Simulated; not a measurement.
## CaMn2O4: parallel and opposed starts

A self-consistent run ends on one state, which hangs on the start. Several orders of CaMn2O4 are therefore started and their energies compared.

Method: LDA with U = 4 eV on Mn d; plane-wave spin-polarised DFT, collinear, default PAW files, self-consistent single point.

Report form: the programs' logs are mostly left out.

In doubt: warnings of the run leave room for a lower electronic state (step 2), so energies may not be the lowest and differences between runs may mislead.

## 1. Starting point

Symmetry: P-1, No. 2, triclinic system. Conventional cell: a = 3.285 Å, b = 4.993 Å, c = 5.861 Å, α = 67.96°, β = 80.50°, γ = 82.22°. Ca has 6 O at 2.35 to 2.42 Å nearest. Nearest to Mn lie 5 O at 1.89 to 2.19 Å. Nearest to O lie 3 Mn at 1.92 to 2.19 Å and 1 Ca at 2.42 Å. Nearest to O lie 2 Mn at 1.89 to 1.95 Å and 2 Ca at 2.35 to 2.37 Å. Farther neighbours and most contacts between anions are not listed.

## 2. Run 1 (ferro ++)

A self-consistent run from these starting moments shows which magnetic state they lead to.

All moments start parallel, the simplest order.

Input file input.yaml:

```yaml
crystal:
  lattice:
    - [3.2851743701, 0.0, 0.0]
    - [0.6761273986, 4.9470326306, 0.0]
    - [0.9677180342, 2.0880142003, 5.3907668666]
  atoms:
    - { symbol: Ca, position: [0.0, 0.0, 0.5] }
    - { symbol: Mn, position: [0.30173847, 0.28043754, 0.96045079], spin: 4.5 }
    - { symbol: Mn, position: [0.69826153, 0.71956246, 0.03954921], spin: 4.5 }
    - { symbol: O, position: [0.84987375, 0.52720841, 0.80326468] }
    - { symbol: O, position: [0.15012625, 0.47279159, 0.19673532] }
    - { symbol: O, position: [0.40773567, 0.02338894, 0.78489355] }
    - { symbol: O, position: [0.59226433, 0.97661106, 0.21510645] }
magnetization:
  spin_polarized: true
kpoints:
  mp_grid: { grid: [8, 6, 4] }
hamiltonian:
  xc: lda
  hubbard:
    sites: [{ species: Mn, l: d, u_eff: 4.0 }]
    projectors: ortho-atomic
scf:
  occupations: { method: fermi_dirac, width: 0.1 }
checkpoint:
  write: ground.run
  compress: false
  write_wavefunctions: false
  write_every: 100000
```

Started as:

```
dft run input.yaml --threads 4 --pin off --max-ram 8192MiB --backend cpu --events-out ev --progress --plain --runs-dir out
```

Elapsed: 26 s, on 4 threads of Arm Neoverse V1, shared host; peak memory 0.88 GiB.

Site moment by atom:

| atom | site moment (μB) |
| --- | --- |
| Ca1 | 0.02 |
| Mn2 | 3.27 |
| Mn3 | 3.27 |
| O4 | 0.02 |
| O5 | 0.02 |
| O6 | 0.01 |
| O7 | 0.01 |

The run ends ferromagnetic, with moments up to 3.27 μB.

## 3. Run 2 (antiferro +−)

Now an order with opposed moments, at the same cutoff and smearing.

To compare like with like, the orbital state of the lowest run so far is carried over.

Input file input.yaml:

```yaml
crystal:
  lattice:
    - [3.2851743701, 0.0, 0.0]
    - [0.6761273986, 4.9470326306, 0.0]
    - [0.9677180342, 2.0880142003, 5.3907668666]
  atoms:
    - { symbol: Ca, position: [0.0, 0.0, 0.5] }
    - { symbol: Mn, position: [0.30173847, 0.28043754, 0.96045079], spin: 4.5 }
    - { symbol: Mn, position: [0.69826153, 0.71956246, 0.03954921], spin: -4.5 }
    - { symbol: O, position: [0.84987375, 0.52720841, 0.80326468] }
    - { symbol: O, position: [0.15012625, 0.47279159, 0.19673532] }
    - { symbol: O, position: [0.40773567, 0.02338894, 0.78489355] }
    - { symbol: O, position: [0.59226433, 0.97661106, 0.21510645] }
magnetization:
  spin_polarized: true
kpoints:
  mp_grid: { grid: [8, 6, 4] }
hamiltonian:
  xc: lda
  hubbard:
    occupation_matrices:
      a1_more:
        matrix:
          - [0.9967, -0.0028, 0.0049, 0.0027, -0.0026]
          - [-0.0028, 0.9273, 0.1273, 0.0727, -0.0509]
          - [0.0049, 0.1273, 0.7214, -0.1603, 0.0886]
          - [0.0027, 0.0727, -0.1603, 0.9037, 0.0507]
          - [-0.0026, -0.0509, 0.0886, 0.0507, 0.9601]
      a1_less:
        matrix:
          - [0.0932, -0.0068, -0.0062, -0.0002, 0.0039]
          - [-0.0068, 0.1236, -0.0542, -0.0249, 0.0356]
          - [-0.0062, -0.0542, 0.213, 0.0808, -0.034]
          - [-0.0002, -0.0249, 0.0808, 0.1376, -0.0124]
          - [0.0039, 0.0356, -0.034, -0.0124, 0.1251]
      a2_more:
        matrix:
          - [0.9967, -0.0028, 0.0049, 0.0027, -0.0026]
          - [-0.0028, 0.9273, 0.1273, 0.0727, -0.0509]
          - [0.0049, 0.1273, 0.7214, -0.1603, 0.0886]
          - [0.0027, 0.0727, -0.1603, 0.9037, 0.0507]
          - [-0.0026, -0.0509, 0.0886, 0.0507, 0.9601]
      a2_less:
        matrix:
          - [0.0932, -0.0068, -0.0062, -0.0002, 0.0039]
          - [-0.0068, 0.1236, -0.0542, -0.0249, 0.0356]
          - [-0.0062, -0.0542, 0.213, 0.0808, -0.034]
          - [-0.0002, -0.0249, 0.0808, 0.1376, -0.0124]
          - [0.0039, 0.0356, -0.034, -0.0124, 0.1251]
    sites:
      - { site: 1, l: d, u_eff: 4.0, starting_ns: [{ spin: up, occupation_matrix: a1_more }, { spin: down, occupation_matrix: a1_less }] }
      - { site: 2, l: d, u_eff: 4.0, starting_ns: [{ spin: up, occupation_matrix: a2_less }, { spin: down, occupation_matrix: a2_more }] }
    projectors: ortho-atomic
scf:
  occupations: { method: fermi_dirac, width: 0.1 }
  lower_state_search: "off"
checkpoint:
  write: ground.run
  compress: false
  write_wavefunctions: false
  write_every: 100000
```

Elapsed: 33 s, on 4 threads; peak memory 0.86 GiB; 2.2 min of CPU time.

Site moment by atom:

| atom | site moment (μB) |
| --- | --- |
| Ca1 | 0.00 |
| Mn2 | 3.25 |
| Mn3 | -3.25 |
| O4 | 0.06 |
| O5 | -0.06 |
| O6 | -0.01 |
| O7 | 0.01 |

The run ends antiferromagnetic, with moments up to 3.25 μB, 16.4 meV an atom below the first run in free energy.

## 4. Start 3: antiferro q=(0,0,1/2) +−+−

Wavevectors q are in fractions of the reciprocal vectors of the first cell as typed.

The shells start from the occupation matrices of the lowest run so far, in the hope that the orders share one orbital state.

The cell is doubled to 14 atoms to hold this order.

Input file input.yaml:

```yaml
crystal:
  lattice:
    - [3.2851743701, 0.0, 0.0]
    - [0.6761273986, 4.9470326306, 0.0]
    - [1.9354360684, 4.1760284006, 10.7815337332]
  atoms:
    - { symbol: Ca, position: [0.0, 0.0, 0.25] }
    - { symbol: Ca, position: [0.0, 0.0, 0.75] }
    - { symbol: Mn, position: [0.30173847, 0.28043754, 0.480225395], spin: 4.5 }
    - { symbol: Mn, position: [0.30173847, 0.28043754, 0.980225395], spin: -4.5 }
    - { symbol: Mn, position: [0.69826153, 0.71956246, 0.019774605], spin: 4.5 }
    - { symbol: Mn, position: [0.69826153, 0.71956246, 0.519774605], spin: -4.5 }
    - { symbol: O, position: [0.84987375, 0.52720841, 0.40163234] }
    - { symbol: O, position: [0.84987375, 0.52720841, 0.90163234] }
    - { symbol: O, position: [0.15012625, 0.47279159, 0.09836766] }
    - { symbol: O, position: [0.15012625, 0.47279159, 0.59836766] }
    - { symbol: O, position: [0.40773567, 0.02338894, 0.392446775] }
    - { symbol: O, position: [0.40773567, 0.02338894, 0.892446775] }
    - { symbol: O, position: [0.59226433, 0.97661106, 0.107553225] }
    - { symbol: O, position: [0.59226433, 0.97661106, 0.607553225] }
magnetization:
  spin_polarized: true
kpoints:
  mp_grid: { grid: [8, 6, 2] }
hamiltonian:
  xc: lda
  hubbard:
    occupation_matrices:
      a1_more:
        matrix:
          - [0.9949, -0.0025, 0.0055, 0.0027, -0.0022]
          - [-0.0025, 0.9275, 0.1239, 0.0714, -0.0491]
          - [0.0055, 0.1239, 0.7199, -0.1632, 0.0892]
          - [0.0027, 0.0714, -0.1632, 0.8995, 0.052]
          - [-0.0022, -0.0491, 0.0892, 0.052, 0.9596]
      a1_less:
        matrix:
          - [0.0988, -0.0057, -0.0059, 0.0003, 0.004]
          - [-0.0057, 0.1385, -0.0518, -0.02, 0.0347]
          - [-0.0059, -0.0518, 0.2125, 0.0776, -0.033]
          - [0.0003, -0.02, 0.0776, 0.1409, -0.0116]
          - [0.004, 0.0347, -0.033, -0.0116, 0.1263]
      a2_more:
        matrix:
          - [0.9949, -0.0025, 0.0055, 0.0027, -0.0022]
          - [-0.0025, 0.9275, 0.1239, 0.0714, -0.0491]
          - [0.0055, 0.1239, 0.7199, -0.1632, 0.0892]
          - [0.0027, 0.0714, -0.1632, 0.8995, 0.052]
          - [-0.0022, -0.0491, 0.0892, 0.052, 0.9596]
      a2_less:
        matrix:
          - [0.0988, -0.0057, -0.0059, 0.0003, 0.004]
          - [-0.0057, 0.1385, -0.0518, -0.02, 0.0347]
          - [-0.0059, -0.0518, 0.2125, 0.0776, -0.033]
          - [0.0003, -0.02, 0.0776, 0.1409, -0.0116]
          - [0.004, 0.0347, -0.033, -0.0116, 0.1263]
    sites:
      - { site: 2, l: d, u_eff: 4.0, starting_ns: [{ spin: up, occupation_matrix: a1_more }, { spin: down, occupation_matrix: a1_less }] }
      - { site: 3, l: d, u_eff: 4.0, starting_ns: [{ spin: up, occupation_matrix: a1_less }, { spin: down, occupation_matrix: a1_more }] }
      - { site: 4, l: d, u_eff: 4.0, starting_ns: [{ spin: up, occupation_matrix: a2_more }, { spin: down, occupation_matrix: a2_less }] }
      - { site: 5, l: d, u_eff: 4.0, starting_ns: [{ spin: up, occupation_matrix: a2_less }, { spin: down, occupation_matrix: a2_more }] }
    projectors: ortho-atomic
scf:
  occupations: { method: fermi_dirac, width: 0.1 }
  lower_state_search: "off"
checkpoint:
  write: ground.run
  compress: false
  write_wavefunctions: false
  write_every: 100000
```

Elapsed: 25 s, on 4 threads; peak memory 1.5 GiB.

Site moment by atom:

| atom | site moment (μB) |
| --- | --- |
| Ca1 | 0.00 |
| Ca2 | 0.00 |
| Mn3 | 3.25 |
| Mn4 | -3.25 |
| Mn5 | 3.25 |
| Mn6 | -3.25 |
| O7 | 0.06 |
| O8 | -0.06 |
| O9 | 0.06 |
| O10 | -0.06 |
| O11 | -0.01 |
| O12 | 0.01 |
| O13 | -0.01 |
| O14 | 0.01 |

The run ends antiferromagnetic, with moments up to 3.25 μB, 16.3 meV an atom below the first run in free energy.

## 5. Run 4 (antiferro q=(1/2,1/2,0) +−−+)

The shells start from the occupation matrices of the lowest run so far, in the hope that the orders share one orbital state.

This order needs a doubled cell of 14 atoms.

This run holds the same structure in another cell (a 3.285 → 6.570 Å, b 4.993 → 6.338 Å, c 11.723 → 5.861 Å, α 68.0 → 67.6°, γ 82.2 → 51.3°).

Input file input.yaml:

```yaml
crystal:
  lattice:
    - [6.5703487402, 0.0, 0.0]
    - [3.9613017687, 4.9470326306, 0.0]
    - [0.9677180342, 2.0880142003, 5.3907668666]
  atoms:
    - { symbol: Ca, position: [0.0, 0.0, 0.5] }
    - { symbol: Ca, position: [0.5, 0.0, 0.5] }
    - { symbol: Mn, position: [0.010650465, 0.28043754, 0.96045079], spin: 4.5 }
    - { symbol: Mn, position: [0.510650465, 0.28043754, 0.96045079], spin: -4.5 }
    - { symbol: Mn, position: [0.989349535, 0.71956246, 0.03954921], spin: -4.5 }
    - { symbol: Mn, position: [0.489349535, 0.71956246, 0.03954921], spin: 4.5 }
    - { symbol: O, position: [0.16133267, 0.52720841, 0.80326468] }
    - { symbol: O, position: [0.66133267, 0.52720841, 0.80326468] }
    - { symbol: O, position: [0.83866733, 0.47279159, 0.19673532] }
    - { symbol: O, position: [0.33866733, 0.47279159, 0.19673532] }
    - { symbol: O, position: [0.192173365, 0.02338894, 0.78489355] }
    - { symbol: O, position: [0.692173365, 0.02338894, 0.78489355] }
    - { symbol: O, position: [0.807826635, 0.97661106, 0.21510645] }
    - { symbol: O, position: [0.307826635, 0.97661106, 0.21510645] }
magnetization:
  spin_polarized: true
kpoints:
  mp_grid: { grid: [5, 5, 4] }
hamiltonian:
  xc: lda
  hubbard:
    occupation_matrices:
      a1_more:
        matrix:
          - [0.9949, -0.0025, 0.0055, 0.0027, -0.0022]
          - [-0.0025, 0.9275, 0.1239, 0.0714, -0.0491]
          - [0.0055, 0.1239, 0.7199, -0.1632, 0.0892]
          - [0.0027, 0.0714, -0.1632, 0.8995, 0.052]
          - [-0.0022, -0.0491, 0.0892, 0.052, 0.9596]
      a1_less:
        matrix:
          - [0.0988, -0.0057, -0.0059, 0.0003, 0.004]
          - [-0.0057, 0.1385, -0.0518, -0.02, 0.0347]
          - [-0.0059, -0.0518, 0.2125, 0.0776, -0.033]
          - [0.0003, -0.02, 0.0776, 0.1409, -0.0116]
          - [0.004, 0.0347, -0.033, -0.0116, 0.1263]
      a2_more:
        matrix:
          - [0.9949, -0.0025, 0.0055, 0.0027, -0.0022]
          - [-0.0025, 0.9275, 0.1239, 0.0714, -0.0491]
          - [0.0055, 0.1239, 0.7199, -0.1632, 0.0892]
          - [0.0027, 0.0714, -0.1632, 0.8995, 0.052]
          - [-0.0022, -0.0491, 0.0892, 0.052, 0.9596]
      a2_less:
        matrix:
          - [0.0988, -0.0057, -0.0059, 0.0003, 0.004]
          - [-0.0057, 0.1385, -0.0518, -0.02, 0.0347]
          - [-0.0059, -0.0518, 0.2125, 0.0776, -0.033]
          - [0.0003, -0.02, 0.0776, 0.1409, -0.0116]
          - [0.004, 0.0347, -0.033, -0.0116, 0.1263]
    sites:
      - { site: 2, l: d, u_eff: 4.0, starting_ns: [{ spin: up, occupation_matrix: a1_more }, { spin: down, occupation_matrix: a1_less }] }
      - { site: 3, l: d, u_eff: 4.0, starting_ns: [{ spin: up, occupation_matrix: a1_less }, { spin: down, occupation_matrix: a1_more }] }
      - { site: 4, l: d, u_eff: 4.0, starting_ns: [{ spin: up, occupation_matrix: a2_less }, { spin: down, occupation_matrix: a2_more }] }
      - { site: 5, l: d, u_eff: 4.0, starting_ns: [{ spin: up, occupation_matrix: a2_more }, { spin: down, occupation_matrix: a2_less }] }
    projectors: ortho-atomic
scf:
  occupations: { method: fermi_dirac, width: 0.1 }
  lower_state_search: "off"
checkpoint:
  write: ground.run
  compress: false
  write_wavefunctions: false
  write_every: 100000
```

It took 44 s on 4 threads; peak memory 1.6 GiB; 2.9 min of CPU time.

The run ends antiferromagnetic, with moments up to 3.25 μB, 8.14 meV an atom below the first run in free energy.

## 6. Start 5: antiferro q=(0,1/2,0) +−−+

To compare like with like, the orbital state of the lowest run so far is carried over.

This order needs a doubled cell of 14 atoms.

This run holds the same structure in another cell (a 6.570 → 3.285 Å, b 6.338 → 9.986 Å, α 67.6 → 68.0°, γ 51.3 → 82.2°).

input.yaml, the sections that differ from step 5:

```yaml
crystal:
  lattice:
    - [3.2851743701, 0.0, 0.0]
    - [1.3522547972, 9.8940652612, 0.0]
    - [0.9677180342, 2.0880142003, 5.3907668666]
  atoms:
    - { symbol: Ca, position: [0.0, 0.0, 0.5] }
    - { symbol: Ca, position: [0.0, 0.5, 0.5] }
    - { symbol: Mn, position: [0.30173847, 0.14021877, 0.96045079], spin: 4.5 }
    - { symbol: Mn, position: [0.30173847, 0.64021877, 0.96045079], spin: -4.5 }
    - { symbol: Mn, position: [0.69826153, 0.35978123, 0.03954921], spin: -4.5 }
    - { symbol: Mn, position: [0.69826153, 0.85978123, 0.03954921], spin: 4.5 }
    - { symbol: O, position: [0.84987375, 0.263604205, 0.80326468] }
    - { symbol: O, position: [0.84987375, 0.763604205, 0.80326468] }
    - { symbol: O, position: [0.15012625, 0.236395795, 0.19673532] }
    - { symbol: O, position: [0.15012625, 0.736395795, 0.19673532] }
    - { symbol: O, position: [0.40773567, 0.01169447, 0.78489355] }
    - { symbol: O, position: [0.40773567, 0.51169447, 0.78489355] }
    - { symbol: O, position: [0.59226433, 0.48830553, 0.21510645] }
    - { symbol: O, position: [0.59226433, 0.98830553, 0.21510645] }
kpoints:
  mp_grid: { grid: [8, 3, 4] }
# magnetization, hamiltonian, scf, checkpoint: as in step 5
```

The job ended after 23 s (4 threads; peak memory 1.5 GiB; 90 s of CPU time).

The run ends antiferromagnetic, with moments up to 3.26 μB, 11.1 meV an atom below the first run in free energy.

## 7. Start 6: ferro ++

An open shell under U can end in several orbital states, so this order is run again from the occupation matrices of the lowest run so far.

Input file input.yaml:

```yaml
crystal:
  lattice:
    - [3.2851743701, 0.0, 0.0]
    - [0.6761273986, 4.9470326306, 0.0]
    - [0.9677180342, 2.0880142003, 5.3907668666]
  atoms:
    - { symbol: Ca, position: [0.0, 0.0, 0.5] }
    - { symbol: Mn, position: [0.30173847, 0.28043754, 0.96045079], spin: 4.5 }
    - { symbol: Mn, position: [0.69826153, 0.71956246, 0.03954921], spin: 4.5 }
    - { symbol: O, position: [0.84987375, 0.52720841, 0.80326468] }
    - { symbol: O, position: [0.15012625, 0.47279159, 0.19673532] }
    - { symbol: O, position: [0.40773567, 0.02338894, 0.78489355] }
    - { symbol: O, position: [0.59226433, 0.97661106, 0.21510645] }
magnetization:
  spin_polarized: true
kpoints:
  mp_grid: { grid: [8, 6, 4] }
hamiltonian:
  xc: lda
  hubbard:
    occupation_matrices:
      a1_more:
        matrix:
          - [0.9949, -0.0025, 0.0055, 0.0027, -0.0022]
          - [-0.0025, 0.9275, 0.1239, 0.0714, -0.0491]
          - [0.0055, 0.1239, 0.7199, -0.1632, 0.0892]
          - [0.0027, 0.0714, -0.1632, 0.8995, 0.052]
          - [-0.0022, -0.0491, 0.0892, 0.052, 0.9596]
      a1_less:
        matrix:
          - [0.0988, -0.0057, -0.0059, 0.0003, 0.004]
          - [-0.0057, 0.1385, -0.0518, -0.02, 0.0347]
          - [-0.0059, -0.0518, 0.2125, 0.0776, -0.033]
          - [0.0003, -0.02, 0.0776, 0.1409, -0.0116]
          - [0.004, 0.0347, -0.033, -0.0116, 0.1263]
      a2_more:
        matrix:
          - [0.9949, -0.0025, 0.0055, 0.0027, -0.0022]
          - [-0.0025, 0.9275, 0.1239, 0.0714, -0.0491]
          - [0.0055, 0.1239, 0.7199, -0.1632, 0.0892]
          - [0.0027, 0.0714, -0.1632, 0.8995, 0.052]
          - [-0.0022, -0.0491, 0.0892, 0.052, 0.9596]
      a2_less:
        matrix:
          - [0.0988, -0.0057, -0.0059, 0.0003, 0.004]
          - [-0.0057, 0.1385, -0.0518, -0.02, 0.0347]
          - [-0.0059, -0.0518, 0.2125, 0.0776, -0.033]
          - [0.0003, -0.02, 0.0776, 0.1409, -0.0116]
          - [0.004, 0.0347, -0.033, -0.0116, 0.1263]
    sites:
      - { site: 1, l: d, u_eff: 4.0, starting_ns: [{ spin: up, occupation_matrix: a1_more }, { spin: down, occupation_matrix: a1_less }] }
      - { site: 2, l: d, u_eff: 4.0, starting_ns: [{ spin: up, occupation_matrix: a2_more }, { spin: down, occupation_matrix: a2_less }] }
    projectors: ortho-atomic
scf:
  occupations: { method: fermi_dirac, width: 0.1 }
  lower_state_search: "off"
checkpoint:
  write: ground.run
  compress: false
  write_wavefunctions: false
  write_every: 100000
```

The job ended after 19 s (4 threads; peak memory 0.86 GiB).

The run ends ferromagnetic, with moments up to 3.27 μB.

It ends on the same state as the earlier run of this order.

## 8. The states side by side

Lowest of the starts tried; no proof of the ground state. Ranking, by row:

| typed order | final state | order kept | energy over the lowest (meV an atom) | energy (meV a magnetic atom) | largest moment (μB) | net moment (μB a cell) | atoms |
| --- | --- | --- | --- | --- | --- | --- | --- |
| antiferro +- | antiferromagnetic | yes | 0 | 0 | 3.245 | 0 | 7 |
| antiferro q=(0,0,1/2) +-+- | antiferromagnetic | yes | 0.091 | 0.317 | 3.245 | 0 | 14 |
| antiferro q=(0,1/2,0) +--+ | antiferromagnetic | yes | 5.378 | 18.82 | 3.256 | 0 | 14 |
| antiferro q=(1/2,1/2,0) +--+ | antiferromagnetic | yes | 8.298 | 29.04 | 3.25 | 0 | 14 |
| ferro ++ | ferromagnetic | yes | 16.43 | 57.52 | 3.275 | 8 | 7 |

## 9. Against a Heisenberg model

Couplings from a run on the lowest state (constrained moments), the nearest shells, then any above a tenth of the largest J:

| pair | distance (Å) | mean J (meV) | range within the shell (meV) |
| --- | --- | --- | --- |
| Mn–Mn | 2.83 | -9.17 | 0 |
| Mn–Mn | 2.87 | -6.61 | 0 |
| Mn–Mn | 2.91 | -11.6 | 0 |
| Mn–Mn | 3.29 | -0.606 | 0 |
| Mn–Mn | 3.49 | -0.580 | 0 |
| Mn–Mn | 4.99 | -0.0526 | 0 |
| Mn–Mn | 5.02 | 0.00788 | 0 |
| Mn–Mn | 5.04 | -0.0714 | 0 |

With E = −Σ J e·e over ordered pairs, summed pair by pair out to 11.95 Å, the orders cost (meV a magnetic atom):

| typed order | self-consistent | from the couplings |
| --- | --- | --- |
| antiferro +- | 0.0 | 0.0 |
| antiferro q=(0,0,1/2) +-+- | 0.3 | 0.3 |
| antiferro q=(0,1/2,0) +--+ | 18.8 | 19.0 |
| antiferro q=(1/2,1/2,0) +--+ | 29.0 | 29.1 |
| ferro ++ | 57.5 | 55.9 |

## 10. Outcome

| Item | Value |
| --- | --- |
| lowest state found | antiferromagnetic (typed antiferro +−) |
| largest site moment in that state | 3.25 μB |
| net moment a cell in that state | 0 μB |
| next state | antiferromagnetic, 0.317 meV a magnetic atom higher |

In words: Of the runs that finished, the antiferromagnetic state from the start «antiferro +−» lies lowest, with moments up to 3.25 μB, 0.32 meV a magnetic atom below the next, another antiferromagnetic state. The two lowest states lie so close that the mesh, the functional or spin–orbit coupling could swap them. The moments on Mn change by no more than 1 % between the orders, so they keep their size. The couplings rank the orders as the self-consistent runs do; the largest miss is 1.63 meV, on an order at 57.5 meV.

What this leaves open: The k meshes of the cells are not all equivalent, which blurs small differences. Only 5 distinct collinear end states were compared; further patterns, canted and longer-period orders are not in the ranking. The cell is a computed entry of a database, at its computed volume; whether it is the phase that this substance takes at low temperature was not checked, so the results belong to this structure alone. The program's own search for lower states was off in the run that this rests on.

[Logs and program files are shortened in this print: banners, set-up blocks, solver, clock and traceback lines can be left out without a mark of their own.]

[Logs are printed without paths, hosts, clocks, repeated set-up lines and the standing remarks that a program may print on its own settings, such as how far it seeks lower states.]

[Hosts, paths, dates, database ids (printed as entryN), source tags and the programs' standing remarks are cut or masked in the printed files.]

[Where a cell is said to come from a database of computed structures, the database is the Materials Project.]
